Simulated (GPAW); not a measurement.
**InP: plasmons and their dispersion**

What would EELS show for InP at finite q? The cell comes from an older database entry, whose edges can differ from later determinations, mostly by under a per cent.

Method: DFT, PBE, plane-wave PAW (GPAW data sets), scalar-relativistic, RPA, finite momentum transfer, in GPAW 26.7.0.

The database entry behind the starting cell differs from later determinations by our own check (0.1 to 0.3 % short, probably kX units), so it need not match the best structure at ambient conditions.

### 1. Set-up

The structure is cubic, space group F-43m (No. 216). Conventional cell: a = 5.861 Å, b = 5.861 Å, c = 5.861 Å, α = 90.00°, β = 90.00°, γ = 90.00°. Nearest to In lie 4 P at 2.54 Å. Nearest to P lie 4 In at 2.54 Å. Farther neighbours are not listed.

### 2. Ground state

First the ground state: is it a metal or has it a gap?

This step: DFT, PBE, plane-wave PAW (GPAW data sets), scalar-relativistic, ground state (GPAW 26.7.0).

Input file gs.py:

```python
from ase import Atoms
from ase.dft.bandgap import bandgap
from gpaw import GPAW, PW, FermiDirac

atoms = Atoms(['In', 'P'],
              cell=[[0.000000000000, 2.930500000000, 2.930500000000],
                    [2.930500000000, 0.000000000000, 2.930500000000],
                    [2.930500000000, 2.930500000000, 0.000000000000]],
              scaled_positions=[[0.000000000000, 0.000000000000, 0.000000000000],
                                [0.750000000000, 0.750000000000, 0.750000000000]],
              pbc=[True, True, True])
atoms.calc = GPAW(mode=PW(500), xc='PBE', kpts={'size': (8, 8, 8), 'gamma': True},
                  occupations=FermiDirac(0.05), maxiter=150, txt='gs.txt')
print('energy (eV)', atoms.get_potential_energy())
print('Fermi level (eV)', atoms.calc.get_fermi_level())
print('valence electrons', atoms.calc.get_number_of_electrons())
print('gap (eV)', bandgap(atoms.calc, output=None)[0])
print('direct gap (eV)', bandgap(atoms.calc, direct=True, output=None)[0])
atoms.calc.write('gs.gpw')
```

On the command line:

```sh
$ OMP_NUM_THREADS=1 python gs.py
```

Numbers of over 12 decimals in the logs are rounded to 6 here.

Log:

```text
__  _  _
 | _ |_)|_||  |
 |__||  | ||/\| - 26.7.0

Versions:
  Python: 3.12.14
  ASE:    3.29.0
  Numpy:  2.5.5
  Scipy:  1.18.1
  Libxc:  7.0.0

Input parameters:
  mode=PW(ecut=500.0),
  kpts=MonkhorstPack(size=(8, 8, 8), gamma=True),
  maxiter=150,
  occupations=Occupations(name='fermi-dirac', width=0.05, fixmagmom=False),
  xc=XC(name='PBE')

Diagonalizing LCAO Hamiltonian
Converting LCAO to pw mode

[...]
|          1 |        -9.180 |     2.000 |
|          2 |        -9.180 |     2.000 |
[...]
|         11 |         8.983 |     0.000 |
|         12 |         8.983 |     0.000 |

Gap: 0.710 eV
Transition (v -> c):
  (s=0, k=0, n=8, [0.00, 0.00, 0.00]) -> (s=0, k=0, n=9, [0.00, 0.00, 0.00])
No difference between direct/indirect transitions

--- standard output ---
energy (eV) -8.596291
Fermi level (eV) 5.304099
valence electrons 18.0
gap (eV) 0.710057
direct gap (eV) 0.710057
[key lines of the parts left out:]
Converged in 9 steps
Free energy:      -8.596294
dipole moment: (-16.909192, -16.909192, -16.909192)  # |e|*Ang
```

Run time: 12 s. Hardware: 1 thread of Arm Neoverse V1, shared host; peak memory 0.15 GiB.

Read-outs, printed or worked out from the files:

| Property | Result |
| --- | --- |
| energy | -8.596 eV |
| Fermi energy | 5.304 eV |
| gap on the k-mesh | 0.7101 eV |
| direct gap on the mesh | 0.7101 eV |
| electrons | 18 |

There is a gap, 0.71 eV on this mesh (points off the mesh can give less).

### 3. Bands for the response

The response needs many more empty bands than the density does.

This step: DFT, PBE, plane-wave PAW (GPAW data sets), scalar-relativistic, bands at fixed density (GPAW 26.7.0).

Input file nscf.py:

```python
from ase.dft.bandgap import bandgap
from gpaw import GPAW, FermiDirac

calc = GPAW('gs.gpw').fixed_density(kpts={'size': (14, 14, 14), 'gamma': True}, nbands=58, convergence={'bands': 52},
                                    occupations=FermiDirac(0.001), txt='nscf.txt')
print('gap (eV)', bandgap(calc, output=None)[0])
print('direct gap (eV)', bandgap(calc, direct=True, output=None)[0])
print('top band over the Fermi level (eV)', min(calc.get_eigenvalues(kpt=k)[51] for k in range(len(calc.get_ibz_k_points()))) - calc.get_fermi_level())
calc.write('full.gpw', mode='all')
```

On the command line:

```sh
$ OMP_NUM_THREADS=1 python nscf.py
```

Log:

```text
Diagonalizing LCAO Hamiltonian
Converting LCAO to pw mode
convergence criteria:
- Maximum integral of absolute [eigenst]ate change: 4e-08 eV^2 / valence electron
maximum number of iterations: 150

SCF iterations
|iter     |      energy | eigst |  dens |
|iter:   1||             | +3.93 |       |
|iter:   2||             | +2.67 |       |
|iter:   3||             | +1.56 |       |
[...]
|iter:  12||             | -6.78 |       |
|iter:  13||             | -7.28 |       |
|iter:  14||             | -7.65c|       |
SCF steps: 14
  __  _  _
 | _ |_)|_||  |
 |__||  | ||/\| - 26.7.0

Versions:
  Python: 3.12.14
  ASE:    3.29.0
  Numpy:  2.5.5
  Scipy:  1.18.1
  Libxc:  7.0.0

Input parameters:
  mode=PW(ecut=500.0),
  convergence={'bands': 52},
  gpts=array([24, 24, 24]),
  kpts=MonkhorstPack(size=(14, 14, 14), gamma=True),
  maxiter=150,
  nbands=58,
  occupations=Occupations(name='fermi-dirac', width=0.001, fixmagmom=False),
  parallel={},
  xc=XC(name='PBE')

--- standard output ---
gap (eV) 0.710057
direct gap (eV) 0.710057
top band over the Fermi level (eV) 40.530708
```

The job ended after 3.8 min (1 thread; peak memory 0.3 GiB).

### 4. Loss at finite momentum

The inverse dielectric function at finite momentum is what electrons and inelastic X-rays measure.

This step: DFT, PBE, plane-wave PAW (GPAW data sets), scalar-relativistic, RPA, finite momentum transfer (GPAW 26.7.0).

Input file eels.py:

```python
import numpy as np
from gpaw.response.df import DielectricFunction

df = DielectricFunction('full.gpw', frequencies={'type': 'nonlinear', 'domega0': 0.03, 'omega2': 8},
                        ecut=60,
                        eta=0.2,
                        nbands=52,
                        txt='df.txt')
for i, q_c in enumerate([[0.0714285714, 0.0000000000, 0.0000000000], [0.1428571429, 0.0000000000, 0.0000000000], [0.2142857143, 0.0000000000, 0.0000000000], [0.2857142857, 0.0000000000, 0.0000000000], [0.3571428571, 0.0000000000, 0.0000000000]]):
    df.get_eels_spectrum(xc='RPA', q_c=np.array(q_c), filename=f'eels_{i}.csv')
```

On the command line:

```sh
$ OMP_NUM_THREADS=1 python eels.py
```

Log:

```text
Using integrator: PointIntegrator
NonLinearFrequencyDescriptor(from 0.000 to 61.537 eV, 491 points)
Nonperiodic BCs:  [False False False]
Using integrator: PointIntegrator
NonLinearFrequencyDescriptor(from 0.000 to 61.537 eV, 491 points)
Nonperiodic BCs:  [False False False]

Calculating chi0 body with:
    Ground state adapter containing:
    Number of spins: 1
    Number of kpoints: 2744
    Number of irreducible kpoints: 104
    Number of completely occupied states: 9
    Number of partially occupied states: 9

    Linear response parametrization:
    q_c: [0.0714285714, 0.0, 0.0]
    Number of frequency points: 491
    Planewave cutoff: 60.0
    Number of bands: 52
    Number of planewaves: 59
    Broadening (eta): 0.2

Integrating chi0 body.

Symmetries of q_c:
    Direct symmetries (Uq -> q): 6
    Indirect symmetries (TUq -> q): 0
In total 6 allowed symmetries.

560 groups of equivalent kpoints. 79.591837% reduction.

Integral kind: spectral function
```

Elapsed: 5.4 min, on 1 thread; peak memory 0.31 GiB.

This step gave:

* centre of weight of the strongest loss peak in the window: 14.18 eV

The momentum lies along (-0.58, 0.58, 0.58); sum at mesh points, not converged in k. Loss function −Im 1/ε(q,E) against energy loss; read off at these points:

```
energy loss (eV)  q = 0.13 Å⁻¹  q = 0.27 Å⁻¹  q = 0.40 Å⁻¹  q = 0.53 Å⁻¹  q = 0.66 Å⁻¹
             0.0             0             0             0             0             0
             2.0        0.0208        0.0141       0.00714       0.00526       0.00445
             4.0        0.0597        0.0684        0.0571        0.0453        0.0342
             6.0         0.122         0.122         0.119         0.106        0.0966
             8.0         0.238         0.245         0.215         0.201         0.183
            10.0         0.455         0.439         0.408         0.393         0.346
            12.0          1.05         0.957         0.843         0.788         0.649
            14.0          2.43          2.19          1.81          1.39          1.07
            14.4          2.48          2.41          2.04          1.57          1.15
            14.7          2.41          2.28          2.09          1.66          1.26
            15.2          1.94          2.02          1.96          1.81          1.45
            16.0          1.20          1.31          1.48          1.62          1.53
            18.0         0.988          1.02          1.09          1.21          1.32
            20.0         0.896         0.928         0.969          1.03          1.11
            22.0         0.528         0.536         0.548         0.597         0.656
            24.0         0.370         0.376         0.385         0.400         0.421
            26.0         0.388         0.376         0.370         0.376         0.390
            28.0         0.282         0.279         0.277         0.284         0.294
            30.0         0.255         0.257         0.262         0.269         0.272
            32.0         0.199         0.205         0.205         0.206         0.207
            34.0         0.184         0.187         0.192         0.196         0.198
            36.0         0.159         0.162         0.166         0.170         0.174
```

The loss function −Im 1/ε(q,E) (q = 0.13 Å⁻¹) has its highest peak at 14.2 eV.

### 5. Loss with ALDA

The adiabatic LDA kernel adds short-range exchange and correlation to the response; in crystals it binds no excitons.

This step: DFT, PBE, plane-wave PAW (GPAW data sets), scalar-relativistic, linear-response TDDFT with the ALDA kernel, finite momentum transfer (GPAW 26.7.0).

eels.py, as its differences from that of step 4:

```diff
@@ -9,2 +9,2 @@
 for i, q_c in enumerate([[0.0714285714, 0.0000000000, 0.0000000000], [0.1428571429, 0.0000000000, 0.0000000000], [0.2142857143, 0.0000000000, 0.0000000000], [0.2857142857, 0.0000000000, 0.0000000000], [0.3571428571, 0.0000000000, 0.0000000000]]):
-    df.get_eels_spectrum(xc='RPA', q_c=np.array(q_c), filename=f'eels_{i}.csv')
+    df.get_eels_spectrum(xc='ALDA', q_c=np.array(q_c), filename=f'eels_{i}.csv')
```

On the command line:

```sh
$ OMP_NUM_THREADS=1 python eels.py
```

Log:

```text
Using integrator: PointIntegrator
NonLinearFrequencyDescriptor(from 0.000 to 61.537 eV, 491 points)
Nonperiodic BCs:  [False False False]
Using integrator: PointIntegrator
NonLinearFrequencyDescriptor(from 0.000 to 61.537 eV, 491 points)
Nonperiodic BCs:  [False False False]

Calculating chi0 body with:
    Ground state adapter containing:
    Number of spins: 1
    Number of kpoints: 2744
    Number of irreducible kpoints: 104
    Number of completely occupied states: 9
    Number of partially occupied states: 9

    Linear response parametrization:
    q_c: [0.0714285714, 0.0, 0.0]
    Number of frequency points: 491
    Planewave cutoff: 60.0
    Number of bands: 52
    Number of planewaves: 59
    Broadening (eta): 0.2

Integrating chi0 body.

Symmetries of q_c:
    Direct symmetries (Uq -> q): 6
    Indirect symmetries (TUq -> q): 0
In total 6 allowed symmetries.

560 groups of equivalent kpoints. 79.591837% reduction.

Integral kind: spectral function
```

The job ended after 5.6 min (1 thread; peak memory 0.67 GiB).

Numbers from this step:

| Quantity | Value |
| --- | --- |
| centre of weight of the strongest loss peak in the window | 14.25 eV |

The loss function −Im 1/ε(q,E) has structure finer than the step of the table below, so its rows give means over 2.5 eV, whole bins alone (the curve runs from 0 to 36 eV). Peaks (eV: height): q = 0.13 Å⁻¹ 14.22: 2.68; q = 0.27 Å⁻¹ 14.40: 2.54; q = 0.40 Å⁻¹ 14.68: 2.21; q = 0.53 Å⁻¹ 15.15: 1.96; q = 0.66 Å⁻¹ 15.73: 1.69.

The momentum lies along (-0.58, 0.58, 0.58); sum at mesh points, not converged in k. The loss function −Im 1/ε(q,E) by energy loss; means over each step:

```
energy loss (eV)  q = 0.13 Å⁻¹  q = 0.27 Å⁻¹  q = 0.40 Å⁻¹  q = 0.53 Å⁻¹  q = 0.66 Å⁻¹
             2.5        0.0349        0.0266        0.0184        0.0130        0.0103
             5.0        0.0901        0.0902        0.0868        0.0790        0.0701
             7.5         0.204         0.200         0.192         0.187         0.179
            10.0         0.439         0.436         0.429         0.410         0.377
            12.5          1.38          1.25          1.08         0.938         0.802
            15.0          2.05          2.03          1.93          1.72          1.45
            17.5          1.11          1.16          1.24          1.34          1.42
            20.0         0.859         0.882         0.921         0.973          1.05
            22.5         0.496         0.503         0.519         0.544         0.586
            25.0         0.371         0.365         0.365         0.374         0.389
            27.5         0.314         0.311         0.308         0.311         0.320
            30.0         0.249         0.251         0.254         0.257         0.258
            32.5         0.191         0.194         0.197         0.199         0.199
```

The centre of weight of the strongest loss peak stays at 14.2 eV, at about the same cost with the bands' step included (this step alone took 5.6 min, against 5.4 min).

### 6. Summary of results

* centre of weight of the strongest loss peak in the window (loss at finite momentum, q = 0.13 per Å): 14.2 eV
* centre of weight of the strongest loss peak in the window (loss with ALDA, q = 0.13 per Å): 14.2 eV

In words: The centre of weight of the loss peak changes by under 1 % in “loss with ALDA”. At q = 0.13 Å⁻¹ the loss function has distinct maxima near 14.2 eV. Loss at finite momentum: the centre of weight of the main loss peak, taken over the points above half height, moves from 14.2 eV at q = 0.13 Å⁻¹ to 16.0 eV at 0.53 Å⁻¹. Loss with ALDA: the centre of weight of the main loss peak, taken over the points above half height, moves from 14.2 eV at q = 0.13 Å⁻¹ to 16.6 eV at 0.66 Å⁻¹. Heights and fine structure depend on the k-mesh and the broadening typed. The window ends at 36 eV, and stronger loss can lie above it. Excitons are missing, and the PBE gap sets the onset of loss too low as a rule.

[Machine, clock and banner lines and Python warnings are left out of the logs.]

[Logs are printed without paths, hosts, clocks, repeated set-up lines and the standing remarks that a program may print on its own settings, such as how far it seeks lower states.]

[Hosts, paths, dates, database ids (printed as entryN), source tags and the programs' standing remarks are cut or masked in the printed files.]
